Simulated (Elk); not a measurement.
## Electronic structure of magnetic TiClO

Aim: the bands and densities of states of TiClO in the lowest state of several starts.

Main program and level: Elk 11.2.3 (patched build); PBE with U = 3.00 eV on Ti d; all-electron APW+lo, Dirac cores, scalar-relativistic bands.

The database entry behind the starting cell differs from later determinations by our own check (old inner coordinates), so it need not match the best structure at ambient conditions.

### 1. The starting structure

Symmetry: Pmmn, No. 59, orthorhombic system. The conventional cell has a = 3.380 Å, b = 3.790 Å, c = 8.030 Å, α = 90.00°, β = 90.00°, γ = 90.00°. Ti has 4 O at 1.95 to 2.26 Å and 2 Cl at 2.32 Å nearest. Nearest to Cl lie 2 Ti at 2.32 Å. Nearest to O lie 4 Ti at 1.95 to 2.26 Å. Farther neighbours and most contacts between anions are not listed.

As a file:

```cif
data_structure
_symmetry_space_group_name_H-M 'P 1'
_symmetry_Int_Tables_number 1
_cell_length_a 3.3800
_cell_length_b 3.7900
_cell_length_c 8.0300
_cell_angle_alpha 90.000
_cell_angle_beta 90.000
_cell_angle_gamma 90.000
_cell_volume 102.87
loop_
_atom_site_label
_atom_site_type_symbol
_atom_site_fract_x
_atom_site_fract_y
_atom_site_fract_z
_atom_site_occupancy
Ti1 Ti 0.00000 0.50000 0.12200 1
Ti2 Ti 0.50000 0.00000 0.87800 1
Cl3 Cl 0.50000 0.50000 0.32000 1
Cl4 Cl 0.00000 0.00000 0.68000 1
O5 O 0.50000 0.50000 0.93500 1
O6 O 0.00000 0.00000 0.06500 1
```

### 2. The magnetic state

Bands and densities of states are read from a converged potential, so the magnetic state comes first.

This is the lowest of the starts that converged (antiferro +-).

The last three numbers of an atom's line are a seed field in its sphere. It points against the wanted moment and shrinks by the factor reducebf each loop.

File elk.in:

```
tasks
  0

xctype
  20

rgkmax
  7.0

nempty
  8

swidth
  0.001837

reducebf
  0.6

epsengy
  1e-05

maxscl
  100

lmaxi
  3

lmaxo
  10

lmaxapw
  10

spinpol
  .true.

sppath
  './'

avec
  6.38727430124 0.00000000000 0.00000000000
  0.00000000000 7.16206201233 0.00000000000
  0.00000000000 0.00000000000 15.17450078074

atoms
  3
  'Ti.in'
  2
  0.0000000000 0.5000000000 0.1220000000   0.000000 0.000000 -0.100000
  0.5000000000 0.0000000000 0.8780000000   0.000000 0.000000 0.100000
  'Cl.in'
  2
  0.5000000000 0.5000000000 0.3200000000   0.000000 0.000000 0.000000
  0.0000000000 0.0000000000 0.6800000000   0.000000 0.000000 0.000000
  'O.in'
  2
  0.5000000000 0.5000000000 0.9350000000   0.000000 0.000000 0.000000
  0.0000000000 0.0000000000 0.0650000000   0.000000 0.000000 0.000000

ngridk
  8 6 4

dft+u
  1 1
  1 2 0.110248 0.000000
```

The run is started by

```bash
OMP_NUM_THREADS=4 elk
```

Numbers of over 12 decimals in the logs are rounded to 6 here.

Log:

```text
Warning(init1): few empty states an atom for a second variation :    8.000000000
 they are its basis, with spin, DFT+U, afieldc (12 by default), in Hartree-Fock and RDMFT; 30 and more for pressures

--- INFO.OUT ---
┌─────────────────────────┐
│ Elk code version 11.2.3 │
└─────────────────────────┘

All units are atomic (Hartree, Bohr, etc.)

┌─────────────────────────────────────────────────┐
│ Ground-state run starting from atomic densities │
└─────────────────────────────────────────────────┘

Lattice vectors :
   6.387274301       0.000000000       0.000000000
   0.000000000       7.162062012       0.000000000
   0.000000000       0.000000000       15.17450078

Species : 1 (Ti)
 parameters loaded from : Ti.in
 name : titanium
 nuclear charge    :   -22.00000000
 electronic charge :    22.00000000
 atomic mass :    87256.20317
 muffin-tin radius :    2.076576050
 number of radial points in muffin-tin :    993
 inner part over the whole radius :   0.9949150235E-02
 number on inner part of muffin-tin    :    696
 approximate nuclear radius :   0.6805665174E-04
 number of mesh points to nuclear radius :    328
 atomic positions (lattice), magnetic fields (Cartesian) :
  1 :   0.25000000  0.25000000  0.12200000    0.00000000  0.00000000 -0.10000000
  2 :  -0.25000000 -0.25000000 -0.12200000    0.00000000  0.00000000  0.10000000

Species : 2 (Cl)
 parameters loaded from : Cl.in
 name : chlorine
 nuclear charge    :   -17.00000000
 electronic charge :    17.00000000
 atomic mass :    64626.86550
 muffin-tin radius :    2.200000000
 number of radial points in muffin-tin :    793
 inner part over the whole radius :   0.9992010025E-02
 number on inner part of muffin-tin    :    555
 approximate nuclear radius :   0.6305718926E-04
 number of mesh points to nuclear radius :    253
 atomic positions (lattice), magnetic fields (Cartesian) :
  1 :  -0.25000000  0.25000000  0.32000000    0.00000000  0.00000000  0.00000000
  2 :   0.25000000 -0.25000000 -0.32000000    0.00000000  0.00000000  0.00000000

Species : 3 (O)
 parameters loaded from : O.in
 name : oxygen
 nuclear charge    :   -8.000000000
 electronic charge :    8.000000000
 atomic mass :    29165.12205
 muffin-tin radius :    1.557432038
 number of radial points in muffin-tin :    593
 inner part over the whole radius :   0.9917619975E-02
 number on inner part of muffin-tin    :    406
 approximate nuclear radius :   0.5115538663E-04
 number of mesh points to nuclear radius :    175
 atomic positions (lattice), magnetic fields (Cartesian) :
  1 :  -0.25000000  0.25000000 -0.06500000    0.00000000  0.00000000  0.00000000
  2 :   0.25000000 -0.25000000  0.06500000    0.00000000  0.00000000  0.00000000

Total number of atoms per unit cell :    6
Total muffin-tin volume :    195.8698712
 ratio of muffin-tin to unit cell volume :   0.2821626861

Spin treatment :
 spin-polarised
 global magnetic field (Cartesian) :    0.000000000       0.000000000       0.000000000
 collinear magnetisation in z-direction

Number of Bravais lattice symmetries :    8
Number of crystal symmetries         :    8
Crystal has inversion symmetry
Real symmetric eigensolver will be used

k-point grid :      8     6     4
k-point offset :    0.000000000       0.000000000       0.000000000
k-point set is reduced with full crystal symmetry group
Total number of k-points :       60

Muffin-tin radius times maximum |G+k| :    7.000000000
 using average radius
Maximum |G+k| for APW functions       :    3.599583628
Maximum (1/2)|G+k|²                   :    6.478501148
Maximum |G| for potential and density :    12.00000000
Constant for pseudocharge density :    7
 order of it for each species :   14  14  14
 order of it for pair densities of each species (exact exchange by exxq0 0: 18) :   11  13   5
Radial integration step length :    1

G-vector grid sizes :     25    28    60
Number of G-vectors :    20271

Maximum angular momentum used for
 APW functions            :   10
 outer part of muffin-tin :   10
 inner part of muffin-tin :    3

Number of empty states         :     48
Total number of valence states :    148
Total number of core states    :     44

Third-order local-orbitals added for an l without core states : T
Total number of local-orbitals :     62

Exchange-correlation functional :     20     0     0
 Perdew-Burke-Ernzerhof, Phys. Rev. Lett. 77, 3865 (1996)
 gradient requirement :    1
 generalised gradient approximation (GGA)

DFT+U calculation
 fully localised limit (FLL)
 see Phys. Rev. B 52, R5467 (1995)
 species : 1 (Ti), l = 2, U =   0.11024800, J =   0.00000000

Smearing type :    3
 Fermi-Dirac
Smearing width :   0.1837000000E-02
Effective electronic temperature (K) :    580.0787206

Mixing type :    3
 Broyden mixing, J. Phys. A: Math. Gen. 17, L317 (1984)

Kohn-Sham potential initialised from atomic data

┌──────────────────────────────┐
│ Self-consistent loop started │
└──────────────────────────────┘

┌─────────────────┐
│ Loop number : 1 │
└─────────────────┘

Energies :
 Fermi                       :     0.94665908938848E-01
 sum of occupied eigenvalues :     -1610.5805824188
 electron kinetic            :      2801.6891685801
 core electron kinetic       :      2593.1527644347
 Coulomb                     :     -5426.3394124464
 Coulomb potential           :     -4196.5972727555
 nuclear-nuclear             :     -362.28378576291
 electron-nuclear            :     -5941.7732582630
 Hartree                     :      877.71763157952
 Madelung                    :     -3328.0407760686
 xc potential                :     -215.61400433844
 xc effective B-field        :    -0.33542668153599E-01
 external B-field            :      0.000000
 exchange                    :     -154.47054111255
 correlation                 :     -3.788096
 DFT+U                       :     0.29194929630965E-01
 electron entropic           :    -0.17780984400092E-02
 total energy                :     -2782.8814637525
 (external B-field energy excluded from total)

Density of states at Fermi energy :    173.1933399
 (states/Hartree/unit cell)

Estimated indirect band gap :   0.3514844100E-03
 from k-point 30 to k-point 14
Estimated direct band gap   :   0.1156485618E-02
 at k-point 50

Charges :
 core                        :    44.00000000
 valence                     :    50.00000000
 interstitial                :    8.683380436
 muffin-tins (core leakage)
  species : 1 (Ti)
   atom 1                    :    19.36810797     ( -0.1889830212E-06)
   atom 2                    :    19.36810797     ( -0.1889830212E-06)
  species : 2 (Cl)
   atom 1                    :    15.67486449     (  0.1504253711E-04)
   atom 2                    :    15.67486449     (  0.1504253711E-04)
  species : 3 (O)
   atom 1                    :    7.615337319     ( -0.8658657524E-07)
   atom 2                    :    7.615337319     ( -0.8658657524E-07)
 total in muffin-tins        :    85.31661956
 total calculated charge     :    93.99996482
 total charge                :    94.00000000
 error                       :   0.3518207670E-04

Moments :
 interstitial                :  -0.7249218437E-16
 muffin-tins
  species : 1 (Ti)
   atom 1                    :   0.7256642021
   atom 2                    :  -0.7256642021
  species : 2 (Cl)
   atom 1                    :  -0.1245832692E-01
   atom 2                    :   0.1245832692E-01
  species : 3 (O)
   atom 1                    :   0.1819301318E-01
   atom 2                    :  -0.1819301318E-01
 total in muffin-tins        :    0.000000000
 total moment                :  -0.7249218437E-16

[... earlier loops left out ...]

┌──────────────────┐
│ Loop number : 24 │
└──────────────────┘

Energies :
 Fermi                       :     0.201589
 sum of occupied eigenvalues :     -1599.1158642650
 electron kinetic            :      2802.6494266951
 core electron kinetic       :      2592.3924176941
 Coulomb                     :     -5426.0737085616
 Coulomb potential           :     -4197.2980045479
 nuclear-nuclear             :     -362.28378576291
 electron-nuclear            :     -5940.4227433701
 Hartree                     :      876.63282057145
 Madelung                    :     -3327.4247062876
 xc potential                :     -204.39565296511
 xc effective B-field        :    -0.71633396685929E-01
 external B-field            :      0.000000
 exchange                    :     -154.22369617886
 correlation                 :     -3.791303
 DFT+U                       :     0.76287965097636E-01
 electron entropic           :    -0.36661594301891E-07
 total energy                :     -2781.3629926533
 (external B-field energy excluded from total)

Density of states at Fermi energy :   0.7653965184E-03
 (states/Hartree/unit cell)

Estimated indirect band gap :   0.4633145029E-01
 from k-point 30 to k-point 41
Estimated direct band gap   :   0.5422217618E-01
 at k-point 44

Charges :
 core                        :    44.00000000
 valence                     :    50.00000000
 interstitial                :    9.010281750
 muffin-tins (core leakage)
  species : 1 (Ti)
   atom 1                    :    19.64691217     ( -0.1895916508E-06)
   atom 2                    :    19.64691217     ( -0.1895916508E-06)
  species : 2 (Cl)
   atom 1                    :    15.76865359     (  0.1530800665E-04)
   atom 2                    :    15.76865359     (  0.1530800665E-04)
  species : 3 (O)
   atom 1                    :    7.079293362     ( -0.8039447774E-07)
   atom 2                    :    7.079293362     ( -0.8039447774E-07)
 total in muffin-tins        :    84.98971825
 total calculated charge     :    93.99997809
 total charge                :    94.00000000
 error                       :   0.2190518353E-04

Moments :
 interstitial                :  -0.1604771477E-15
 muffin-tins
  species : 1 (Ti)
   atom 1                    :   0.8133613833
   atom 2                    :  -0.8133613833
  species : 2 (Cl)
   atom 1                    :   0.1443442423E-01
   atom 2                    :  -0.1443442423E-01
  species : 3 (O)
   atom 1                    :   0.2935970959E-01
   atom 2                    :  -0.2935970959E-01
 total in muffin-tins        :    0.000000000
 total moment                :  -0.1604771477E-15

┌──────────────────────────────┐
│ Self-consistent loop stopped │
└──────────────────────────────┘

Wrote STATE.OUT
```

It took 23 min on 4 threads of Arm Neoverse V1, shared host; peak memory 0.73 GiB; 1.5 h of CPU time.

Spin moment in the muffin-tin sphere by atom:

```
atom  spin moment in the muffin-tin sphere (μB)
 Ti1                                      0.813
 Ti2                                     -0.813
 Cl3                                      0.014
 Cl4                                     -0.014
  O5                                      0.029
  O6                                     -0.029
```

Read from the output:

- density of states at the Fermi level: 2.81e-5 states/eV/cell
- moment between the spheres: 0 μB
- magnetization: 0 μB
- final state: antiferromagnetic

### 3. Bands and density of states

The potential is kept. Point names follow a standard table for this cell's lattice and can differ from other conventions. The density of states is interpolated from the levels on the mesh (so its value at the Fermi level can differ from the smeared one of the ground-state run), and the bands are solved anew along a path of special points.

Changes to elk.in since step 2:

```diff
@@ -1,3 +1,7 @@
 tasks
-  0
+  10
+  20
+  15
+  33
+  73
 
@@ -48,4 +52,4 @@
   2
-  0.0000000000 0.5000000000 0.1220000000   0.000000 0.000000 -0.100000
-  0.5000000000 0.0000000000 0.8780000000   0.000000 0.000000 0.100000
+  0.0000000000 0.5000000000 0.1220000000   0.000000 0.000000 -0.000100
+  0.5000000000 0.0000000000 0.8780000000   0.000000 0.000000 0.000100
   'Cl.in'
@@ -65 +69,22 @@
   1 2 0.110248 0.000000
+
+wplot
+  300 60 1
+  -0.35000 0.25000
+
+plot1d
+  7 84
+  0.00000000 0.00000000 0.00000000
+  0.50000000 0.00000000 0.00000000
+  0.50000000 0.50000000 0.00000000
+  0.00000000 0.50000000 0.00000000
+  0.00000000 0.00000000 0.00000000
+  0.00000000 0.00000000 0.50000000
+  0.50000000 0.00000000 0.50000000
+
+plot3d
+  0 0 0
+  1 0 0
+  0 1 0
+  0 0 1
+  17 19 41
```

The run is started by

```bash
OMP_NUM_THREADS=4 elk
```

Log:

```text
┌─────────────────────────────────┐
│ Elk code version 11.2.3 started │
└─────────────────────────────────┘

Info(readinput): the functional depends on the density's gradient
 muffin-tin radial points multiplied by    2.00000
 (not where nrmtscf is given)

┌───────────────────┐
│ Current task : 10 │
└───────────────────┘
Info(checkmt): changed muffin-tin radius of species 1 (Ti) from   2.4000 to   2.0766
Info(checkmt): changed muffin-tin radius of species 3 (O) from   1.8000 to   1.5574

Info(findsymcrys): atomic basis shift (lattice) :
  0.2500000000      0.7500000000       0.000000000
See GEOMETRY.OUT for new atomic positions

Info(writedos):
 Total density of states written to TDOS.OUT

 Partial density of states written to PDOS_Sss_Aaaaa.OUT
 for all species and atoms

 Spin-quantisation axis :    0.000000000       0.000000000       1.000000000

 Eigenvalues of a random matrix symmetrised with the site
 symmetries in the Yₗₘ basis written to ELMIREP.OUT for all
 species and atoms. Degenerate eigenvalues correspond to
 irreducible representations of each site symmetry group

 Interstitial density of states written to IDOS.OUT

 Fermi energy is at zero in plots

 DOS units are states/Hartree/unit cell

┌───────────────────┐
│ Current task : 20 │
└───────────────────┘

Info(bandstr):
 Band structure plot written to BAND.OUT

 Fermi energy is at zero in plot

 Vertex location lines written to BANDLINES.OUT

┌───────────────────┐
│ Current task : 15 │
└───────────────────┘

Warning(init1): few empty states an atom for a second variation :    8.000000000
 they are its basis, with spin, DFT+U, afieldc (12 by default), in Hartree-Fock and RDMFT; 30 and more for pressures

Info(writelsj):
 muffin-tin L, S and J expectation values written to LSJ.OUT

┌───────────────────┐
│ Current task : 33 │
└───────────────────┘

Info(rhoplot): 3D density plot written to RHO3D.OUT

┌───────────────────┐
│ Current task : 73 │
└───────────────────┘

Info(vecplot):
 3D magnetisation density written to MAG3D.OUT

┌──────────────────┐
│ Elk code stopped │
└──────────────────┘
```

Wall time 2.3 min (4 threads); peak memory 1 GiB.

Electronic bands along the path, in eV, zero at the Fermi level; # counts the bands kept:

```
          point  up #13  up #14  up #15  up #16  down #13  down #14  down #15  down #16
              Γ   -1.41    0.61    1.63    1.67     -1.41      0.61      1.63      1.67
        halfway   -0.89    0.69    1.38    1.87     -0.89      0.69      1.38      1.87
              X   -0.67    0.81    1.16    1.65     -0.67      0.81      1.16      1.65
        halfway   -0.66    0.92    1.17    1.61     -0.66      0.92      1.17      1.61
              S   -0.68    1.12    1.51    1.95     -0.68      1.12      1.51      1.95
        halfway   -0.95    1.39    1.83    1.91     -0.95      1.39      1.83      1.91
              Y   -1.50    1.41    1.91    1.96     -1.50      1.41      1.91      1.96
        halfway   -1.40    1.36    1.46    1.64     -1.40      1.36      1.46      1.64
              Γ   -1.41    0.61    1.63    1.67     -1.41      0.61      1.63      1.67
0.57 of the way   -1.40    0.61    1.63    1.67     -1.40      0.61      1.63      1.67
              Z   -1.39    0.61    1.62    1.67     -1.39      0.61      1.62      1.67
        halfway   -0.89    0.66    1.38    1.89     -0.89      0.66      1.38      1.89
              U   -0.67    0.82    1.19    1.62     -0.67      0.82      1.19      1.62
```

The density of states has structure finer than the step of the table below, so its rows give means over 1 eV, whole bins alone (the curve runs from -9.52 to 6.75 eV). Peaks (eV: height): up = down -6.4: 4.66, -3.9: 5.10, 1.7: 4.52, 3.2: 4.71; Ti1 d up -0.7: 1.67, 1.0: 1.32, 1.7: 1.68, 2.9: 1.89; Ti1 d down 2.2: 1.97, 3.2: 1.85, 3.6: 1.17, 4.0: 1.72; Cl3 p up -6.1: 0.623, -5.0: 1.01, -4.7: 0.913, -3.9: 1.04; Cl3 p down -5.9: 0.604, -4.7: 1.02, -4.2: 1.01, -3.9: 1.06.

Density of states against energy, zero at the Fermi level; means over each step; values in states/eV/cell:

```
energy (eV)  up = down  Ti1 d up  Ti1 d down  Cl3 p up  Cl3 p down  O5 p up  O5 p down
         -9          0         0           0         0           0        0          0
         -8     0.0183    6.0e-4      6.3e-4    6.2e-4      4.2e-4  0.00347    0.00456
         -7       1.63    0.0744      0.0513    0.0927      0.0555    0.362      0.324
         -6       3.65     0.188       0.142     0.506       0.453    0.542      0.553
         -5       3.45     0.113       0.109     0.707       0.784    0.370      0.357
         -4       3.25    0.0502      0.0388     0.647       0.704    0.457      0.496
         -3    0.00137    5.1e-6      2.5e-6    1.9e-4      2.0e-4   3.2e-4     3.4e-4
         -2    0.00630   0.00419      2.7e-5    3.1e-4      1.2e-5   2.0e-4     4.2e-5
         -1      0.994     0.720     0.00390    0.0441     0.00178   0.0345    0.00740
          0     1.5e-4    8.6e-5      2.4e-5         0           0        0          0
          1       1.47     0.778       0.244    0.0217     0.00903   0.0230     0.0460
          2       3.08     0.734        1.47    0.0354      0.0476   0.0565     0.0634
          3       2.99      1.08        1.00    0.0662      0.0519   0.0784     0.0829
          4       1.48     0.211       0.744    0.0175      0.0395   0.0881     0.0818
          5      0.238    0.0108      0.0164   0.00603     0.00671  0.00771    0.00766
          6      0.900    0.0368      0.0382    0.0249      0.0257   0.0219     0.0240
```

### 4. What came out

| Quantity | Value |
| --- | --- |
| state | antiferromagnetic |
| largest moment | 0.813 μB |

**Reading.** Right at the Fermi level (the table gives means over its steps) the density of states is 0 states/eV a cell for spin up and 0 for spin down: a gap in both channels. Within the window shown, the centres of the Ti1 d states of the two spins lie 1.1 eV apart, a rough measure of the splitting of the spins, to which the U adds. The state is the lowest of the starts that converged. These are Kohn–Sham levels without spin–orbit coupling. Under a U a part-filled d shell can order its orbitals; no such lower state was searched for, and the cell's symmetry can forbid it.

[Logs and program files are shortened in this print: banners, set-up blocks, solver, clock and traceback lines can be left out without a mark of their own.]

[Logs are printed without paths, hosts, clocks, repeated set-up lines and the standing remarks that a program may print on its own settings, such as how far it seeks lower states.]

[Hosts, paths, dates, database ids (printed as entryN), source tags and the programs' standing remarks are cut or masked in the printed files.]

[Where a cell is said to come from a database of computed structures, the database is the Materials Project.]
